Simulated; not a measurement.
## NiH2O2: which magnetic order is lowest

A self-consistent run ends on one state, which hangs on the start. Several orders of NiH2O2 are therefore started and their energies compared.

Program: an electronic-structure code. Level of theory: PBEsol with U = 6 eV on Ni d; plane-wave spin-polarised DFT, collinear, default PAW files, self-consistent single point. Results are calculated unless marked as measured.

## Step 1: Starting point

Symmetry: P-3m1, No. 164, trigonal system. Conventional cell: a = 3.127 Å, b = 3.127 Å, c = 4.606 Å, α = 90.00°, β = 90.00°, γ = 120.00°. Nearest to Ni lie 6 O at 2.06 Å. Nearest to H lie 1 O at 1.10 Å. Nearest to O lie 1 H at 1.10 Å and 3 Ni at 2.06 Å. Farther neighbours and most contacts between anions are not listed.

## Step 2: Order 1, typed as ferro +

The first start has every moment pointing the same way.

input.yaml

```yaml
crystal:
  lattice:
    - [3.1268, 0.0, 0.0]
    - [-1.5634, 2.7078882326, 0.0]
    - [0.0, 0.0, 4.606]
  atoms:
    - { symbol: Ni, position: [0.0, 0.0, 0.0], spin: 2.0 }
    - { symbol: H, position: [0.3333333333, 0.6666666667, 0.4537] }
    - { symbol: H, position: [0.6666666667, 0.3333333333, 0.5463] }
    - { symbol: O, position: [0.3333333333, 0.6666666667, 0.2153] }
    - { symbol: O, position: [0.6666666667, 0.3333333333, 0.7847] }
magnetization:
  spin_polarized: true
kpoints:
  mp_grid: { grid: [8, 8, 6] }
hamiltonian:
  xc: pbesol
  hubbard:
    sites: [{ species: Ni, l: d, u_eff: 6.0 }]
    projectors: ortho-atomic
scf:
  occupations: { method: fermi_dirac, width: 0.1 }
checkpoint:
  write: ground.run
  compress: false
  write_wavefunctions: false
  write_every: 100000
output:
  write_density: true
  write_potential: true
  elf: true
  volumetric_format: npy
```

The run is started by

```console
> dft run input.yaml --threads 8 --pin off --max-ram 15360MiB --backend cpu --events-out ev --progress --plain --runs-dir out
```

Numbers of over 12 decimals in the logs are rounded to 6 here.

The program printed:

```text
Engine: dft, aarch64-unknown-linux-gnu
Pseudopotentials: kind: paw
Pseudopotential: Ni, paw, valence charge 18, recommended cutoff 420 eV (normal), Ni.paw
Pseudopotential: H, paw, valence charge 1, recommended cutoff 420 eV (normal), H.paw
Pseudopotential: O, paw, valence charge 6, recommended cutoff 420 eV (normal), O.paw
Functional definition: PBEsol
  exchange = pbesol_x
  correlation = pbesol_c
Crystal: 5 atoms, lattice volume = 38.999 Å³
Basis set: ecut = 420 eV, 759 PW (Γ)
Bands: 22, of which v1, the nominal top of the filled ones, is band 16 counted from 1 (15 counted from 0)
Symmetry: 12 space group operations
Space group: P-3m1 (ITA 164), of the structure as read, at distance tolerance 3.4e-5 Å
Magnetic group: BNS 164.85 (UNI 1315), of the structure as read, at distance tolerance 3.4e-5 Å
k-points: 50 of 384
Non-local potential: Ni, projectors of the file, l = 0: 3, l = 1: 2, l = 2: 3, l = 3: 1
Non-local potential: H, projectors of the file, l = 0: 2, l = 1: 1
Non-local potential: O, projectors of the file, l = 0: 2, l = 1: 2, l = 2: 1
PAW form: soft (Blöchl's): semilocal exchange-correlation on the pseudo side does not see the compensation charge
PAW frozen core: Ni, regenerated for the run's functional, and the local potential with it (the file was generated under x = pbe(κ = 0.804, μ = 0.219515), c = pbe(β = 0.066725))
PAW frozen core: O, regenerated for the run's functional, and the local potential with it (the file was generated under x = pbe(κ = 0.804, μ = 0.219515), c = pbe(β = 0.066725))
PAW one-centre angular grid: Ni, 590 points (default); XC on 64 Gauss nodes
PAW one-centre angular grid: H, 110 points (default); XC on 64 Gauss nodes
PAW one-centre angular grid: O, 110 points (default); XC on 64 Gauss nodes
Initial density: superposition of atomic densities (chi_scale 0.1, normalization cell, long waves kept (reshape's long-wave potential 0.14 eV rms))
Starting moments: Σ|m| = 2 μB on 1 of 5 sites
Initial wavefunctions: pseudopotential atomic-orbital guess
Functional: x = pbesol(κ = 0.804, μ = 0.123457), c = pbesol(β = 0.046)
SCF iter   1: F=—  HF=-6963.997867 eV  |F-HF|=—  |Δ(HF+E_count)|=         —  Δρ=3.55e-1 (↑9.81e-2 ↓3.55e-1)  dr2=6.40e1  dr2_m=6.69e0  M=0.251 μB ∫|m|=0.268 μB  β_m=0.30  ethr=3.10e-3  ⟨swp⟩=4.9  Hψ=8990  notcnv=0
preconditioner: auto → none  [metal: Δε(μ)=0.011 eV  Ē_g=16.203 eV  σ=0.100 eV  W_gap=0.03  n_scr=8 (ndim 8)  ℏωp=29.1 eV  f_vac=0.003  D(μ)=1.98/eV (n_scr^D=22)  sad-step TF]
SCF iter   2: F=—  HF=-6954.688785 eV  |F-HF|=—  |Δ(HF+E_count)|=    9.31e0  Δρ=5.69e-2 (↑5.00e-2 ↓5.69e-2)  dr2=4.19e0  dr2_m=3.71e-1  M=1.828 μB ∫|m|=1.832 μB  β_m=0.30  ethr=3.10e-3  ⟨swp⟩=3.5  Hψ=6269  notcnv=0  defer=100
SCF iter   3: F=—  HF=-6953.937741 eV  |F-HF|=—  |Δ(HF+E_count)|=   7.51e-1  Δρ=5.68e-2 (↑3.09e-2 ↓5.68e-2)  dr2=5.17e-1  dr2_m=3.92e-1  M=1.994 μB ∫|m|=2.001 μB  β_m=1.00  ethr=3.10e-3  ⟨swp⟩=2.5  Hψ=4434  notcnv=0  defer=100
SCF iter   4: F=—  HF=-6954.297553 eV  |F-HF|=—  |Δ(HF+E_count)|=   3.60e-1  Δρ=2.54e-2 (↑1.68e-2 ↓2.54e-2)  dr2=1.35e-1  dr2_m=2.90e-2  M=2.000 μB ∫|m|=2.028 μB  β_m=1.00  ethr=1.62e-3  ⟨swp⟩=2.3  Hψ=4486  notcnv=0  defer=93
SCF iter   5: F=—  HF=-6954.836433 eV  |F-HF|=—  |Δ(HF+E_count)|=   5.39e-1  Δρ=1.06e-2 (↑5.39e-3 ↓1.06e-2)  dr2=3.09e-2  dr2_m=1.01e-2  M=2.000 μB ∫|m|=2.029 μB  β_m=0.30  ethr=4.21e-4  ⟨swp⟩=2.1  Hψ=4693  notcnv=0  defer=93
Mixer restart at iter 5: flushing history
spin-set hold released at iteration 5 (site moments contracting): the magnetisation degrees of freedom join the quasi-Newton model from the next iteration; the mixer history was flushed
SCF iter   6: F=—  HF=-6955.141150 eV  |F-HF|=—  |Δ(HF+E_count)|=   3.05e-1  Δρ=1.21e-2 (↑4.43e-3 ↓1.21e-2)  dr2=3.40e-2  dr2_m=1.59e-2  M=2.000 μB ∫|m|=2.029 μB  β_m=0.58  ethr=9.65e-5  ⟨swp⟩=2.5  Hψ=3306  notcnv=0  defer=91
SCF iter   7: F=—  HF=-6955.564311 eV  |F-HF|=—  |Δ(HF+E_count)|=   4.23e-1  Δρ=1.15e-2 (↑1.15e-2 ↓1.04e-2)  dr2=1.26e-1  dr2_m=2.12e-4  M=2.000 μB ∫|m|=2.022 μB  β_m=0.49  ethr=9.65e-5  ⟨swp⟩=2.7  Hψ=5050  notcnv=0  defer=88
SCF iter   8: F=—  HF=-6955.528162 eV  |F-HF|=—  |Δ(HF+E_count)|=   3.61e-2  Δρ=4.66e-3 (↑1.97e-3 ↓4.66e-3)  dr2=2.50e-3  dr2_m=3.82e-3  M=2.000 μB ∫|m|=2.024 μB  β_m=0.57  ethr=9.65e-5  ⟨swp⟩=2.0  Hψ=4855  notcnv=0  defer=89
SCF iter   9: F=—  HF=-6955.529476 eV  |F-HF|=—  |Δ(HF+E_count)|=   1.31e-3  Δρ=1.69e-3 (↑1.23e-3 ↓1.69e-3)  dr2=9.59e-4  dr2_m=5.22e-4  M=2.000 μB ∫|m|=2.022 μB  β_m=0.53  ethr=7.80e-6  ⟨swp⟩=1.8  Hψ=3207  notcnv=0  defer=89
SCF iter  10: F=—  HF=-6955.529400 eV  |F-HF|=—  |Δ(HF+E_count)|=   7.59e-5  Δρ=8.99e-4 (↑1.64e-4 ↓8.99e-4)  dr2=1.74e-4  dr2_m=9.81e-5  M=2.000 μB ∫|m|=2.021 μB  β_m=0.58  ethr=3.00e-6  ⟨swp⟩=2.0  Hψ=3045  notcnv=0  defer=89
SCF iter  11: F=—  HF=-6955.529417 eV  |F-HF|=—  |Δ(HF+E_count)|=   1.68e-5  Δρ=1.39e-4 (↑1.18e-4 ↓1.39e-4)  dr2=1.65e-6  dr2_m=5.13e-6  M=2.000 μB ∫|m|=2.020 μB  β_m=0.79  ethr=5.43e-7  ⟨swp⟩=2.1  Hψ=3033  notcnv=0  defer=89
SCF iter  12: F=—  HF=-6955.529423 eV  |F-HF|=—  |Δ(HF+E_count)|=   5.27e-6  Δρ=5.08e-5 (↑1.78e-5 ↓5.08e-5)  dr2=1.01e-6  dr2_m=2.85e-7  M=2.000 μB ∫|m|=2.020 μB  β_m=0.81  ethr=5.15e-9  ⟨swp⟩=2.0  Hψ=3455  notcnv=0  defer=89
SCF iter  13: F=—  HF=-6955.529423 eV  |F-HF|=—  |Δ(HF+E_count)|=   3.93e-7  Δρ=2.74e-5 (↑1.27e-5 ↓2.74e-5)  dr2=1.99e-7  dr2_m=7.27e-8  M=2.000 μB ∫|m|=2.020 μB  β_m=0.90  ethr=3.16e-9  ⟨swp⟩=2.0  Hψ=3178  notcnv=0  defer=89
iter 14 met the thresholds in force, and the SCF goes on: an eigenvalue changes by 0.57 meV, over its tolerance of 0.50 meV (output.eigenvalues, Limitations)
SCF iter  14: F=-6955.529423 eV  HF=-6955.529423 eV  |F-HF|=2.58e-8  |Δ(HF+E_count)|=   2.61e-7  Δρ=1.27e-5 (↑4.84e-6 ↓1.27e-5)  dr2=1.48e-8  dr2_m=1.85e-8  M=2.000 μB ∫|m|=2.020 μB  β_m=0.95  ethr=3.13e-10  ⟨swp⟩=8.2  Hψ=9064  notcnv=0
SCF iter  15: F=-6955.529423 eV  HF=-6955.529423 eV  |F-HF|=2.48e-9  |Δ(HF+E_count)|=   9.19e-8  Δρ=2.58e-6 (↑1.95e-6 ↓2.58e-6)  dr2=3.09e-9  dr2_m=9.05e-10  M=2.000 μB ∫|m|=2.020 μB  ethr=4.63e-11  ⟨swp⟩=1.0  Hψ=6320  notcnv=0
SCF 1 converged in 15 iterations: F = -6955.529423 eV  dr2 = 3.09e-9
  greatest PAW one-centre occupation: 1.002 electrons in one spin orbital (limit 2), on the Ni atom at site 0 (counted from 0), in its partial waves of l = 1
Symmetry: 6 space group operations
k-points: 68 of 384
Initial density: read from a saved state, or passed on in memory by an earlier SCF of this step, an earlier step, the calling program or the single point that the run made first
Starting moments: Σ|m| = 2 μB on 1 of 5 sites; this step starts from the density that it was given
Initial wavefunctions: those read from a saved state, or passed on in memory by an earlier step or the calling program
iter 1 solved again at ethr=9.67e-12 eV; its pass at ethr=3.13e-6 eV (dr2=3.09e-9 eV) is discarded
SCF iter   1: F=—  HF=-6955.529423 eV  |F-HF|=—  |Δ(HF+E_count)|=         —  Δρ=2.58e-6 (↑1.96e-6 ↓2.58e-6)  dr2=3.09e-9  dr2_m=9.07e-10  M=2.000 μB ∫|m|=2.020 μB  ethr=9.67e-12  ⟨swp⟩=1.0  Hψ=15427  notcnv=0
preconditioner: auto → none  [insulator: Δε(μ)=2.230 eV  Ē_g=14.718 eV  σ=0.100 eV  W_gap=1.00  n_scr=8 (ndim 8)  ℏωp=29.1 eV  f_vac=0.041  D(μ)=0.00/eV (n_scr^D=0)  ε∞_Penn≈4.9]
an SCF along what the orbitals of the run's state read of its open shells (or to have them read: on a GPU, or by another smearing), with 6 of the crystal's symmetry operations given up (68 k-points in place of 50), reached no lower state that the run goes on to. This is no proof of a minimum
SCF converged after 15 iterations
an eigenvalue changed by more than its tolerance at an iteration that met the thresholds in force, so the SCF went on 1 time: the last check found none over its tolerance
Magnetization: 2.0000 μB (17.0000 up, 15.0000 down)
Absolute magnetization: 2.0182 μB (∫|ρ↑−ρ↓|, with the PAW one-centre terms)
Spin contamination: 0.0020 ħ² per cell (⟨S²⟩ above its minimum at these occupations)
Per-site moments (μB) at R_I (Å): [(1.699656, 0.849627), (0.00148763, 0.452954), (0.00148763, 0.452954), (0.062016, 0.452954), (0.062016, 0.452954)]
Free energy (F): -6955.529423 eV
Harris-Foulkes:  -6955.529423 eV  (|F-HF|=2.48e-9)
Internal energy: -6955.529423 eV  (E = F + TS)
E sigma→0 (E₀):  -6955.529423 eV
Entropy (-TS):   -0.000001 eV (-0.000 meV/atom)
Fermi energy:    7.832069 eV
--- Per-component energies (eV) ---
  E_band       = -523.211201
  E_kinetic    = 645.839213
  E_local      = -5788.514079  (includes V_loc(G=0)·N_el)
  E_nonlocal   = 741.287711
  E_hartree    = 2404.515357
  E_xc         = -242.955398
  E_vxc        = -312.880386  (∫ρ·V_xc dr)
  E_hubbard    = 0.862917  (on-site DFT+U / exact-exchange correction)
  E_vhub       = -23.118771  (the Hubbard potential's part of the band-sum identity)
  E_paw        = -1900.819190  (= ΣΔE_a)
  E_vpaw       = -594.854849  (= ΣTr[D̂ρ^β])
  E_aug_tail   = 0.003297  (compensation charges beyond the density's cutoff)
  E_ewald      = -2816.017115
  E_core_change = 0.267865  (= ΣΔE_core)
  E_smearing   = -0.000001  (= −TS)
  E_closure    = 0.000000  (closes the sum)
  Σ components = -6955.529423   (vs F -6955.529423, Δ=0.00e0)
--- Band table (eV; the first three rows and the last of 100) ---
  k-point 0 ↑: bands = [... 12 lower, 2.7989, 5.1398, 5.1398, 6.3758, 6.3758, 8.7734, 12.8851, 16.7092, ... 2 higher]
  k-point 1 ↑: bands = [... 12 lower, 2.9534, 5.0991, 5.0991, 6.4198, 6.4198, 9.2757, 13.0848, 16.3540, ... 2 higher]
  k-point 2 ↑: bands = [... 12 lower, 2.9720, 5.0245, 5.0245, 6.5008, 6.5008, 10.3884, 13.3582, 15.8346, ... 2 higher]
  k-point 49 ↓: bands = [... 12 lower, 3.6142, 4.4100, 4.5619, 10.4665, 10.5361, 13.3027, 13.6146, 15.6397, ... 2 higher]
Occupation matrices written to <dir>
```

Wall time 2.2 s (8 threads of Arm Neoverse V1, shared host); peak memory 0.51 GiB.

Site moment by atom:

```
atom  site moment (μB)
 Ni1              1.70
  H2              0.00
  H3              0.00
  O4              0.06
  O5              0.06
```

The run ends ferromagnetic, with moments up to 1.70 μB.

Spin density in the ac plane at fractional y = 0.333, with atoms of H and O within 0.2 Å of it.

Values in e/Å³, 20 rows by 16 columns, each cell a mean:
```
0.01 0.01 0.00 0.00 0.01 0.01 0.01 0.00 0.00 0.00 0.01 0.01 0.00 0.00 0.00 0.01
0.01 0.01 0.00 0.00 0.01 0.01 0.00 0.00 0.01 0.02 0.04 0.04 0.03 0.01 0.00 0.00
0.00 0.00 0.00 0.00 0.00 0.00 0.00 0.00 0.03 0.08 0.12 0.12 0.10 0.05 0.01 0.00
0.00 0.00 0.00 0.00 0.00 0.00 0.00 0.01 0.06 0.15 0.20 0.20 0.18 0.09 0.03 0.00
0.00 0.00 0.00 0.00 0.00 0.00 0.00 0.02 0.07 0.14 0.15 0.14 0.15 0.09 0.03 0.01
0.00 0.00 0.00 0.00 0.00 0.00 0.01 0.01 0.03 0.05 0.03 0.03 0.05 0.04 0.02 0.01
0.00 0.00 0.00 0.00 0.00 0.00 0.00 0.01 0.01 0.01 0.01 0.01 0.01 0.01 0.01 0.00
0.00 0.00 0.00 0.00 0.00 0.00 0.00 0.00 0.00 0.00 0.00 0.00 0.00 0.00 0.00 0.00
0.00 0.00 0.00 0.00 0.00 0.00 0.00 0.00 0.00 0.00 0.00 0.00 0.00 0.00 0.00 0.00
0.00 0.00 0.00 0.00 0.00 0.00 0.00 0.00 0.00 0.00 0.00 0.00 0.00 0.00 0.00 0.00
0.00 0.00 0.00 0.00 0.00 0.00 0.00 0.00 0.00 0.00 0.00 0.00 0.00 0.00 0.00 0.00
0.00 0.00 0.00 0.00 0.00 0.00 0.00 0.00 0.00 0.00 0.00 0.00 0.00 0.00 0.00 0.00
0.00 0.00 0.00 0.00 0.00 0.00 0.00 0.00 0.00 0.00 0.00 0.00 0.00 0.00 0.00 0.00
0.00 0.00 0.00 0.00 0.00 0.00 0.00 0.00 0.00 0.00 0.00 0.00 0.00 0.00 0.00 0.00
0.00 0.00 0.00 0.00 0.00 0.00 0.00 0.00 0.00 0.00 0.00 0.00 0.00 0.00 0.00 0.00
0.00 0.00 0.00 0.00 0.00 0.00 0.00 0.00 0.00 0.00 0.00 0.00 0.00 0.00 0.00 0.00
0.00 0.01 0.01 0.01 0.01 0.00 0.00 0.00 0.00 0.00 0.00 0.00 0.00 0.00 0.00 0.00
0.01 0.03 0.05 0.05 0.03 0.01 0.00 0.00 0.00 0.00 0.00 0.00 0.00 0.00 0.00 0.00
0.01 0.03 0.07 0.07 0.04 0.01 0.00 0.00 0.00 0.00 0.00 0.00 0.00 0.00 0.00 0.00
0.01 0.03 0.04 0.04 0.03 0.02 0.01 0.00 0.00 0.00 0.00 0.00 0.00 0.00 0.00 0.00
```
Columns run along a (3.1 Å), rows up along c (4.6 Å). Atoms in or near the plane, at fractional coordinates: H at (0.67, 0.55), O at (0.67, 0.78).

Valence density in the ac plane at fractional y = 0.333, with atoms of H and O within 0.2 Å of it. It is the smooth field of the valence electrons, not physical close to the nuclei.

Ten steps, logarithmic in the rise over the least value, from '0' (0.0 e/Å³) to '9' (7.5 e/Å³):
```
3344333334444333
3333333456666543
3222233567888654
3222224578999864
3211124579999864
2111123579999864
2100123568888753
1100012456777643
1000012345666532
0000001245665431
0000001234665321
0000000123454311
0011000112332110
1111110011111100
1122211000000000
1222221100000001
2333322100000011
2344332100000012
3344432110000012
3444432110000012
3344432110000112
3344332211000112
3344432211111122
3444432222232222
```
Columns run along a (3.1 Å), rows up along c (4.6 Å). Atoms in or near the plane, at fractional coordinates: H at (0.67, 0.55), O at (0.67, 0.78).

ELF in the ac plane at fractional y = 0.333, with atoms of H and O within 0.2 Å of it. It is the smooth field of the valence electrons, not physical close to the nuclei.

Ten even steps from '0' (0.02) to '9' (0.98):
```
0111100135665421
0111101477777752
1011013788778874
3100025887557886
4100136886335887
4100136786335787
3100025777666776
2000014577888764
1000012468998753
0000001479999852
0000000379999841
0000000159999720
0011100026887300
0122110001332000
1233210000000000
2344321000000001
3455542100000002
4566543100000012
4556543100000012
3344432100000001
1222221100000001
0111110000000000
0000000000000000
0111100012222100
```
Columns run along a (3.1 Å), rows up along c (4.6 Å). Atoms in or near the plane, at fractional coordinates: H at (0.67, 0.55), O at (0.67, 0.78).

## Step 3: Order 2, typed as antiferro q=(0,1/2,1/2) +−

Wavevectors q are in fractions of the reciprocal vectors of the first cell as typed.

Opposed moments come next.

The shells start from the occupation matrices of the lowest run so far, in the hope that the orders share one orbital state.

The cell is doubled to 10 atoms to hold this order.

input.yaml

```yaml
crystal:
  lattice:
    - [3.1268, 0.0, 0.0]
    - [-3.1268, 5.4157764652, 0.0]
    - [-1.5634, 2.7078882326, 4.606]
  atoms:
    - { symbol: Ni, position: [0.0, 0.0, 0.0], spin: 2.0 }
    - { symbol: Ni, position: [0.0, 0.5, 0.0], spin: -2.0 }
    - { symbol: H, position: [0.3333333333, 0.1064833333, 0.4537] }
    - { symbol: H, position: [0.3333333333, 0.6064833333, 0.4537] }
    - { symbol: H, position: [0.6666666667, 0.8935166666, 0.5463] }
    - { symbol: H, position: [0.6666666667, 0.3935166666, 0.5463] }
    - { symbol: O, position: [0.3333333333, 0.2256833334, 0.2153] }
    - { symbol: O, position: [0.3333333333, 0.7256833333, 0.2153] }
    - { symbol: O, position: [0.6666666667, 0.7743166666, 0.7847] }
    - { symbol: O, position: [0.6666666667, 0.2743166666, 0.7847] }
magnetization:
  spin_polarized: true
kpoints:
  mp_grid: { grid: [10, 5, 10] }
hamiltonian:
  xc: pbesol
  hubbard:
    occupation_matrices:
      a0_more:
        matrix:
          - [0.9969, 0.0, 0.0, 0.0, 0.0]
          - [0.0, 0.9977, 0.0, 0.0, -0.0007]
          - [0.0, 0.0, 0.9977, -0.0007, 0.0]
          - [0.0, 0.0, -0.0007, 0.9966, 0.0]
          - [0.0, -0.0007, 0.0, 0.0, 0.9966]
      a0_less:
        matrix:
          - [0.9946, 0.0, 0.0, 0.0, 0.0]
          - [0.0, 0.4649, 0.0, 0.0, -0.4062]
          - [0.0, 0.0, 0.4649, -0.4062, 0.0]
          - [0.0, 0.0, -0.4062, 0.6853, 0.0]
          - [0.0, -0.4062, 0.0, 0.0, 0.6853]
    sites:
      - { site: 0, l: d, u_eff: 6.0, starting_ns: [{ spin: up, occupation_matrix: a0_more }, { spin: down, occupation_matrix: a0_less }] }
      - { site: 1, l: d, u_eff: 6.0, starting_ns: [{ spin: up, occupation_matrix: a0_less }, { spin: down, occupation_matrix: a0_more }] }
    projectors: ortho-atomic
scf:
  occupations: { method: fermi_dirac, width: 0.1 }
  lower_state_search: "off"
checkpoint:
  write: ground.run
  compress: false
  write_wavefunctions: false
  write_every: 100000
```

The program printed:

```text
[...]
Crystal: 10 atoms, lattice volume = 77.998 Å³
Basis set: ecut = 420 eV, 1531 PW (Γ)
Bands: 44, of which v1, the nominal top of the filled ones, is band 32 counted from 1 (31 counted from 0)
Symmetry: 4 space group operations
[...]
k-points: 141 of 500
[...]
Starting moments: Σ|m| = 4 μB on 2 of 10 sites
Starting magnetic order: antiferromagnet; a translation exchanges its spin sublattices: spin-degenerate at every k-point
[...]
the translation (0, 0.5, 0) carries every atom to within crystal.symmetry.tolerance of an atom of its element with the starting moment reversed, but both spin channels are solved: the dense FFT box has an odd point count along it
SCF iter   1: F=—  HF=-13925.097414 eV  |F-HF|=—  |Δ(HF+E_count)|=         —  Δρ=2.33e-1 (↑2.33e-1 ↓2.33e-1)  dr2=1.07e2  dr2_m=9.62e0  M=0.000 μB ∫|m|=1.208 μB  β_m=0.30  ethr=3.10e-3  ⟨swp⟩=5.0  Hψ=44039  notcnv=0  defer=47
[...]
spin=Collinear: Kerker preconditioning applied to the charge; magnetization (m = ρ↑ − ρ↓) channel mixes plain (no charge-response kernel on spin).
SCF iter   2: F=—  HF=-13912.527861 eV  |F-HF|=—  |Δ(HF+E_count)|=    1.26e1  Δρ=6.73e-2 (↑6.73e-2 ↓6.73e-2)  dr2=6.55e0  dr2_m=1.32e0  M=-0.000 μB ∫|m|=3.707 μB  β_m=1.00  ethr=3.10e-3  ⟨swp⟩=3.9  Hψ=34278  notcnv=0  defer=856
[...]
spin=Collinear: Resta preconditioning applied to the charge; magnetization (m = ρ↑ − ρ↓) channel mixes plain (no charge-response kernel on spin).
SCF iter   3: F=—  HF=-13910.800460 eV  |F-HF|=—  |Δ(HF+E_count)|=    1.73e0  Δρ=3.19e-2 (↑3.19e-2 ↓3.19e-2)  dr2=3.08e0  dr2_m=2.28e-3  M=-0.000 μB ∫|m|=3.728 μB  β_m=0.30  ethr=3.10e-3  ⟨swp⟩=2.8  Hψ=26849  notcnv=0  defer=806
[...]
SCF iter  16: F=-13911.064216 eV  HF=-13911.064216 eV  |F-HF|=6.05e-9  |Δ(HF+E_count)|=   3.79e-7  Δρ=4.61e-6 (↑3.22e-6 ↓4.61e-6)  dr2=2.25e-8  dr2_m=2.57e-9  M=-0.000 μB ∫|m|=3.853 μB  ethr=4.48e-11  ⟨swp⟩=1.0  Hψ=34052  notcnv=0
SCF 1 converged in 16 iterations: F = -13911.064216 eV  dr2 = 2.25e-8
[...]
SCF converged after 16 iterations
[...]
Magnetization: -0.0000 μB (32.0000 up, 32.0000 down)
Absolute magnetization: 3.8560 μB (∫|ρ↑−ρ↓|, with the PAW one-centre terms)
[...]
Per-site moments (μB) at R_I (Å): [(1.696452, 0.849627), (-1.696449, 0.849627), (-0.000414436, 0.452954), (0.000414385, 0.452954), (-0.000414436, 0.452954), (0.000414385, 0.452954), (-0.021947, 0.452954), (0.021947, 0.452954), (-0.021947, 0.452954), (0.021947, 0.452954)]
Free energy (F): -13911.064216 eV
[...]
Internal energy: -13911.064216 eV  (E = F + TS)
E sigma→0 (E₀):  -13911.064216 eV
Entropy (-TS):   -0.000001 eV (-0.000 meV/atom)
Fermi energy:    7.855763 eV
[...]
--- Specified on-site occupations, and those of the state reported ---
  electrons in the specified blocks: 16.5610 specified, 16.5651 found
  site 1 (l=d) ↑: largest change of an orbital's occupation 0.0039; electrons 3.2950 specified, 3.2970 found; spectral distance 0.0020
  site 0 (l=d) ↓: largest change of an orbital's occupation 0.0039; electrons 3.2950 specified, 3.2970 found; spectral distance 0.0020
[...]
Occupation matrices written to <dir>
```

Run time: 13 s. Hardware: 8 threads; peak memory 1.1 GiB.

Site moment by atom:

```
atom  site moment (μB)
 Ni1              1.70
 Ni2             -1.70
  H3              0.00
  H4              0.00
  H5              0.00
  H6              0.00
  O7             -0.02
  O8              0.02
  O9             -0.02
 O10              0.02
```

The run ends antiferromagnetic, with moments up to 1.70 μB, 0.537 meV an atom below the first run in free energy.

(Continued in part 2 of 2.)

[Logs and program files are shortened in this print: banners, set-up blocks, solver, clock and traceback lines can be left out without a mark of their own.]

[Logs are printed without paths, hosts, clocks, repeated set-up lines and the standing remarks that a program may print on its own settings, such as how far it seeks lower states.]

[Hosts, paths, dates, database ids (printed as entryN), source tags and the programs' standing remarks are cut or masked in the printed files.]

[Where a cell is said to come from a database of computed structures, the database is the Materials Project.]
